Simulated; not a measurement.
# H (I4/mmm, 2 atoms in the cell): converging a phonon calculation, part 2 of 2

How do the frequencies of H (I4/mmm, 2 atoms in the cell) move with q mesh, k mesh and cutoff?

DFT PBEsol, scalar-relativistic, plane waves, PAW.

So far, highest frequency on the path or at a solved wavevector (cm⁻¹): 4243 in steps 3, 4, 10 and 12. The relaxed cell has a = 3.554, c = 4.481 Å (conventional setting).

### 13. The series together (continued)

The runs together. Phonon density of states against wavenumber; read off at these points; values in 1/cm⁻¹/cell:

```csv
wavenumber (cm⁻¹),8×8×8,12×12×12,18×18×18
-125,0.00391,0.00405,0.00407
-75,0.00852,0.0085,0.00848
-25,0.00475,0.00477,0.00476
75,0.0350,0.0350,0.0350
125,0.0193,0.0195,0.0195
225,0.00101,9.5e-4,9.3e-4
375,0,0,0
475,0,0,0
575,0,0,0
725,0,0,0
825,0,0,0
925,0,0,0
1075,0,0,0
1175,0,0,0
1325,0,0,0
1425,0,0,0
1525,0,0,0
1675,0,0,0
1775,0,0,0
1875,0,0,0
2025,0,0,0
2125,0,0,0
2275,0,0,0
2375,0,0,0
2475,0,0,0
2625,0,0,0
2725,0,0,0
2825,0,0,0
2975,0,0,0
3075,0,0,0
3225,0,0,0
3325,0,0,0
3425,0,0,0
3575,0,0,0
3675,0,0,0
3775,0,0,0
3925,0,0,0
4025,0,0,0
4175,0,0,0
4225,0.02,0.02,0.02
4275,0,0,0
```

### 14. Another cutoff, cutoff 170 eV, q mesh 2×2×2

The cutoff is set to 170 eV on a small fixed q mesh.

input.yaml reads:

```yaml
crystal:
  lattice:
    - [-1.7769380921, 1.7769380921, 2.2404260514]
    - [1.7769380921, -1.7769380921, 2.2404260514]
    - [1.7769380921, 1.7769380921, -2.2404260514]
  atoms:
    - { symbol: H, position: [0.9152823842, 0.9152823842, 0.0] }
    - { symbol: H, position: [0.0847176158, 0.0847176158, 0.0] }
kpoints:
  mp_grid: { grid: [12, 12, 12] }
hamiltonian:
  xc: pbesol
scf:
  occupations: { method: fixed }
output:
  eigenvalues: true
phonons:
  method: dfpt
  qmesh: [2, 2, 2]
  temperatures: { t_max: 1000, t_step: 50 }
  qpath:
    path:
      - [[0.0, 0.0, 0.0], [0.0, 0.0, 0.5], [0.25, 0.25, 0.25], [0.0, 0.5, 0.0], [0.0, 0.0, 0.0], [0.5, 0.5, -0.5], [0.40726185, 0.59273815, -0.40726185]]
      - [[-0.40726185, 0.40726185, 0.40726185], [0.0, 0.0, 0.0]]
      - [[0.0, 0.0, 0.5], [-0.3145237, 0.3145237, 0.5]]
      - [[0.5, 0.5, -0.3145237], [0.5, 0.5, -0.5]]
    npoints: 10
basis:
  ecutwfc: 170
```

Started as:

```console
dft run input.yaml --threads 4 --pin off --max-ram 7168MiB --backend cpu --events-out ev --progress --plain --runs-dir out
```

Run time: 2 s. Hardware: 4 threads of Intel Xeon 6975P-C (Granite Rapids), shared host; peak memory 0.38 GiB; 6 s of CPU time.

The run finished; it serves as a test, and its numbers are not taken as the result.

### 15. Another cutoff, cutoff 230 eV, q mesh 2×2×2

The cutoff is set to 230 eV on a small fixed q mesh.

input.yaml, as its differences from that of step 14:

```diff
@@ -28,2 +28,2 @@
 basis:
-  ecutwfc: 170
+  ecutwfc: 230
```

It took 2.7 s on 4 threads; peak memory 0.4 GiB.

The run finished; it serves as a test, and its numbers are not taken as the result.

### 16. Another cutoff, cutoff 290 eV, q mesh 2×2×2

The cutoff is set to 290 eV on a small fixed q mesh.

input.yaml, as its differences from that of step 15:

```diff
@@ -28,2 +28,2 @@
 basis:
-  ecutwfc: 230
+  ecutwfc: 290
```

Elapsed: 2.6 s, on 4 threads; peak memory 0.43 GiB.

The run finished; it serves as a test, and its numbers are not taken as the result.

### 17. Another cutoff, cutoff 360 eV, q mesh 2×2×2

The cutoff is set to 360 eV on a small fixed q mesh.

input.yaml, as its differences from that of step 16:

```diff
@@ -28,2 +28,2 @@
 basis:
-  ecutwfc: 290
+  ecutwfc: 360
```

The job ended after 3.5 s (4 threads; peak memory 0.42 GiB; 11 s of CPU time).

The highest optical mode at the zone centre (no LO-TO term) is 4223.6 cm⁻¹, -4.1 cm⁻¹ against the base run.

### 18. Another cutoff, cutoff 550 eV, q mesh 2×2×2

The cutoff is set to 550 eV on a small fixed q mesh.

input.yaml, as its differences from that of step 17:

```diff
@@ -28,2 +28,2 @@
 basis:
-  ecutwfc: 360
+  ecutwfc: 550
```

The job ended after 5.5 s (4 threads; peak memory 0.46 GiB; 19 s of CPU time).

Frequencies (cm⁻¹) solved at each irreducible wavevector; negative means imaginary. Frequencies by wavevector, by row:

```csv
q in reciprocal lattice units,star,mode 1,mode 2,mode 3,mode 4,mode 5,mode 6
0 0 0,1,0,0,0,156,156,4229
0 0 -0.5,2,-121.8,71.7,86.2,96.4,213.8,4236
0 -0.5 0,4,58.5,63.3,83.6,102.5,180.5,4236
-0.5 -0.5 -0.5,1,-109.2,-109.2,85.4,85.4,127,4245
```

The highest optical mode at the zone centre (no LO-TO term) is 4229.3 cm⁻¹, +1.7 cm⁻¹ against the base run.

### 19. Results

```json
{
 "highest optical mode at the zone centre (no LO-TO term), k-mesh 4×4×4": "4228 cm⁻¹",
 "highest optical mode at the zone centre (no LO-TO term), k-mesh 6×6×6": "4228 cm⁻¹",
 "highest optical mode at the zone centre (no LO-TO term), k-mesh 8×8×8": "4228 cm⁻¹",
 "highest optical mode at the zone centre (no LO-TO term), k-mesh 12×12×12": "4228 cm⁻¹",
 "highest optical mode at the zone centre (no LO-TO term), k-mesh 18×18×18": "4228 cm⁻¹",
 "highest optical mode at the zone centre (no LO-TO term), cutoff 170 eV": "4435 cm⁻¹",
 "highest optical mode at the zone centre (no LO-TO term), cutoff 230 eV": "4248 cm⁻¹",
 "highest optical mode at the zone centre (no LO-TO term), cutoff 290 eV": "4219 cm⁻¹",
 "highest optical mode at the zone centre (no LO-TO term), cutoff 360 eV": "4224 cm⁻¹",
 "highest optical mode at the zone centre (no LO-TO term), cutoff 550 eV": "4229 cm⁻¹"
}
```

In words: The base run has imaginary modes (down to 126i cm⁻¹), and the series also tests whether they stay. Over the whole q mesh series, coarse runs included, the lowest frequency on the path runs from -140.6 to -125.5 cm⁻¹; from 4×4×4 on it stays within 0.1 cm⁻¹ of the finest run (6×6×6), against a tolerance of 1.3. Over the whole k mesh series, coarse runs included, the lowest mode on the q mesh (acoustic modes at Γ apart) runs from -126.1 to -124.8 cm⁻¹; from 4×4×4 on all solved modes stay within 1.3 cm⁻¹ of the finest run (18×18×18), against a tolerance of 42.4. Over the whole cutoff series, coarse runs included, the lowest mode on the q mesh (acoustic modes at Γ apart) runs from -346.3 to -114.2 cm⁻¹; from 230 eV on all solved modes stay within 37.8 cm⁻¹ of the finest run (550 eV), against a tolerance of 42.4. All runs share the cell relaxed at the base settings, which is not exactly at rest under another k mesh or cutoff. Molecules or layers are held here by dispersion, which a functional without a dispersion term lacks, so the volume and the soft modes are poorly fixed (LDA binds such crystals far too tightly, GGAs too loosely). These are harmonic frequencies at zero temperature: anharmonic shifts, linewidths and thermal expansion are left out.

[Logs are printed without paths, hosts, clocks, repeated set-up lines and the standing remarks that a program may print on its own settings, such as how far it seeks lower states.]

[Hosts, paths, dates, database ids (printed as entryN), source tags and the programs' standing remarks are cut or masked in the printed files.]
